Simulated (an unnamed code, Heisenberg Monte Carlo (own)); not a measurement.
## From J_ij to an ordering temperature, by hand: MnS

Task: from a short table of exchange couplings for MnS, derive the molecular field and what follows from it.

Program: the unnamed code. Level of theory: PBEsol with U = 4 eV on Mn d; plane-wave spin-polarised DFT, collinear, default PAW files, exchange couplings from one run's states. Results are calculated unless marked as measured.

Experimental background.

For MnS, rock salt (x = 0), “Single-Crystal and Powder Neutron Diffraction Study of FeXMn1-XS Solid Solutions” (2011, arxiv:1108.4537) gives, by neutron diffraction: ordering temperature (Neel temperature) 150 K.

The database entry behind the starting cell differs from later determinations by our own check (an axis about 0.2 % short against later determinations), so it need not match the best structure at ambient conditions.

In doubt: couplings from runs with rigid moments are approximate, which bears on exchange couplings and what follows from them.

## 1. The structure

It takes space group Fm-3m (No. 225, cubic). Conventional cell: a = 5.209 Å, b = 5.209 Å, c = 5.209 Å, α = 90.00°, β = 90.00°, γ = 90.00°. Mn has 6 S at 2.60 Å nearest. S has 6 Mn at 2.60 Å nearest. Farther neighbours and most contacts between anions are not listed.

## 2. Given

Input file input.yaml:

```yaml
crystal:
  lattice:
    - [0.0, 2.6045, 2.6045]
    - [2.6045, 0.0, 2.6045]
    - [5.209, 5.209, 0.0]
  atoms:
    - { symbol: Mn, position: [0.0, 0.0, 0.0], spin: 4.4 }
    - { symbol: Mn, position: [0.0, 0.0, 0.5], spin: -4.4 }
    - { symbol: S, position: [0.5, 0.5, 0.25] }
    - { symbol: S, position: [0.5, 0.5, 0.75] }
magnetization:
  spin_polarized: true
kpoints:
  mp_grid: { grid: [10, 10, 5] }
  band_path:
    path:
      - [0.0, 0.0, 0.0]
      - [0.0, 0.0, -0.5]
      - [0.3125, 0.625, 0.125]
      - [0.3125, 0.6875, 0.5]
      - [0.5, 0.5, 0.5]
      - [0.0, 0.0, 0.0]
      - [0.34375, 0.6875, 0.6875]
    npoints: 11
hamiltonian:
  xc: pbesol
  hubbard: { sites: [{ species: Mn, l: d, u_eff: 4.0 }] }
scf:
  occupations: { method: fermi_dirac, width: 0.1 }
  lower_state_search: "off"
output:
  write_bands: true
  eigenstates:
    nscf_kmesh: { grid: [10, 10, 5] }
    top_band: c31
    exchange_couplings: { magnetic: [{ species: Mn }] }
checkpoint:
  read: ground.run
```

Run with:

```console
dft run input.yaml --threads 4 --pin off --max-ram 8192MiB --backend cpu --events-out ev --progress --plain --runs-dir out
```

Numbers of over 12 decimals in the logs are rounded to 6 here.

The program printed:

```text
[...]
k-point 1 ↑: bands = [... 17 lower, 8.1597, 8.1597, 9.0827, 9.0827, 12.5575, 12.6512, 12.6512, 13.0291, ... 6 higher]
  k-point 2 ↑: bands = [... 17 lower, 7.8996, 7.8996, 9.4003, 9.4003, 12.3818, 12.5745, 12.5745, 13.2475, ... 6 higher]
  k-point 57 ↓: bands = [... 17 lower, 6.0870, 6.6608, 7.5030, 8.5451, 12.1968, 12.9989, 13.1047, 13.1272, ... 6 higher]
Occupation matrices written to <dir>
[key lines of the parts left out:]
SCF converged after 2 iterations
Magnetization: 0.0000 μB (21.0000 up, 21.0000 down)
Free energy (F): -9507.400890 eV
Fermi energy:    10.521613 eV
```

Wall time 5.6 min (4 threads of Arm Neoverse N1, shared host); peak memory 1.3 GiB.

This run about the antiferromagnetic state, at constrained moments, gave the couplings below. The convention is E = −Σ J_ij e_i·e_j over ordered pairs of unit vectors, so every pair counts twice and J > 0 favours parallel moments. The Mn atoms that carry the moments see the same couplings, so one of them stands for all; s is +1 for neighbours whose moment is parallel in this state and −1 for opposed ones.

| distance (Å) | neighbours z | s | J (meV) |
| --- | --- | --- | --- |
| 3.68 | 6 | +1 | -0.664 |
| 3.68 | 6 | -1 | -0.624 |
| 5.21 | 6 | -1 | -2.18 |
| 6.38 | 6 | +1 | -0.0963 |
| 6.38 | 6 | +1 | -0.0897 |
| 6.38 | 12 | -1 | -0.114 |
| 7.37 | 6 | +1 | -0.224 |
| 7.37 | 6 | +1 | -0.237 |
| 8.24 | 12 | +1 | -0.0936 |
| 8.24 | 12 | -1 | -0.0955 |
| 9.02 | 8 | -1 | -0.0226 |

Shells beyond 9.02 Å are left out: from this cut on the running sum stays, over the next shells, within 2.5 % of the sum out to 11.1 Å, so closeness to the program's value is partly built in; the exercise shows the formula.

## 3. The molecular field

In mean field each spin sees h = 2 J₀ m along its own direction, with J₀ = Σ z s J (the 2 comes from counting each pair twice). For classical unit spins m = coth x − 1/x with x = h/k_BT, which is x/3 for small x, so order sets in at k_BT = 2 J₀/3.

| distance (Å) | z × s × J | term (meV) | running J₀ (meV) | 2 J₀/3k_B (K) |
| --- | --- | --- | --- | --- |
| 3.68 | 6 × (+1) × (-0.664) | -3.98 | -3.98 | -30.8 |
| 3.68 | 6 × (-1) × (-0.624) | 3.74 | -0.240 | -1.86 |
| 5.21 | 6 × (-1) × (-2.18) | 13.1 | 12.8 | 99.3 |
| 6.38 | 6 × (+1) × (-0.0963) | -0.578 | 12.3 | 94.9 |
| 6.38 | 6 × (+1) × (-0.0897) | -0.538 | 11.7 | 90.7 |
| 6.38 | 12 × (-1) × (-0.114) | 1.37 | 13.1 | 101 |
| 7.37 | 6 × (+1) × (-0.224) | -1.34 | 11.7 | 90.9 |
| 7.37 | 6 × (+1) × (-0.237) | -1.42 | 10.3 | 79.9 |
| 8.24 | 12 × (+1) × (-0.0936) | -1.12 | 9.20 | 71.2 |
| 8.24 | 12 × (-1) × (-0.0955) | 1.15 | 10.3 | 80.1 |
| 9.02 | 8 × (-1) × (-0.0226) | 0.181 | 10.5 | 81.5 |

With k_B = 0.08617 meV/K: T = 2 × 10.53 / (3 × 0.08617) = 81.5 K. The program, summing all shells, gives 83.2 K.

## 4. A check against total energies

The energy of a collinear order is −Σ z s J a spin, with the signs s of that order. Summed by program over every pair out to 11.1 Å, against the free energies of self-consistent runs at a smearing of 0.1 eV (meV a magnetic atom, above «antiferro q=(0,0,1/2) +−»; q in fractions of the reciprocal vectors of the smallest cell):

| typed order | from the couplings | self-consistent | largest moment (μB) |
| --- | --- | --- | --- |
| antiferro q=(0,1/2,1/2) +− | 22.4 | 35.8 | 4.47 |
| ferro + | 39.2 | 53.1 | 4.49 |

## 5. What came out

```yaml
j0_from_the_table: 10.5 meV
mean_field_temperature_by_hand: 81.5 K
mean_field_temperature_of_the_program: 83.2 K
```

In words: The table gives J₀ = 10.5 meV and a mean-field temperature of 81.5 K, 2.0 % from the program's value. Summed by distance, the neighbours at 5.21 Å support the order most, with 13.1 meV. The negative terms, 6 of 11, work against the order and lower J₀ by 8.99 meV together. The couplings miss the energies of the other orders by up to 37 %; leaving out the last 1 Å of pairs moves the sums by up to 0.265 meV. Fluctuations lower the estimate: 50.8 K by Monte Carlo (own code), smoothed heat-capacity peak, against 83.2 K in mean field. Possible causes of the miss against experiment: the U used is a customary value (see the range over U); classical spins order lower than quantum ones.

What this leaves open: The temperatures are classical; the common factor (S+1)/S = 1.4 would raise each of them, so which level comes nearest to experiment can rest on a cancellation. On simple test lattices, Monte Carlo cells of this size put the heat-capacity peak about 5 % under the transition. Couplings at another state differ pair by pair by 25 % of their summed size (both at rigid moments); this tests the other formula, not the couplings tabled. In sibling runs with other settings (the kind of rotation, the Hubbard U, the functional and Hund's J; 7 of 7 at rigid moments) the mean-field temperature, where this order stays the lowest by its couplings, runs from 55.2 to 315 K; it is not, or not firmly, in 1 (LDA with U = 4 eV on Mn d). This exercise is set only for crystals whose listed pairs give the program's mean-field value within 4 %, so that agreement is no test of the method. Temperatures are for classical spins of fixed length. The cell is a database entry; whether it is the phase that this substance takes at low temperature was not checked, so the results belong to this structure alone. The program's own search for lower states was off in the run that this rests on.

Calculation against experiment:

```
                quantity  measured  mean field, by hand  Monte Carlo (own code), smoothed heat-capacity peak
ordering temperature (K)       150         81 (-45.7 %)                                         51 (-66.1 %)
```

Measured values from arxiv:1108.4537 (2011).

Verdict: For the ordering temperature, of the levels listed nearest comes mean field, by hand (-45.7 %) and farthest Monte Carlo (own code), smoothed heat-capacity peak (-66.1 %). No cell relaxation is part of this session.

[Logs and program files are shortened in this print: banners, set-up blocks, solver, clock and traceback lines can be left out without a mark of their own.]

[Logs are printed without paths, hosts, clocks, repeated set-up lines and the standing remarks that a program may print on its own settings, such as how far it seeks lower states.]

[Hosts, paths, dates, database ids (printed as entryN), source tags and the programs' standing remarks are cut or masked in the printed files.]

[Where a cell is said to come from a database of computed structures, the database is the Materials Project.]
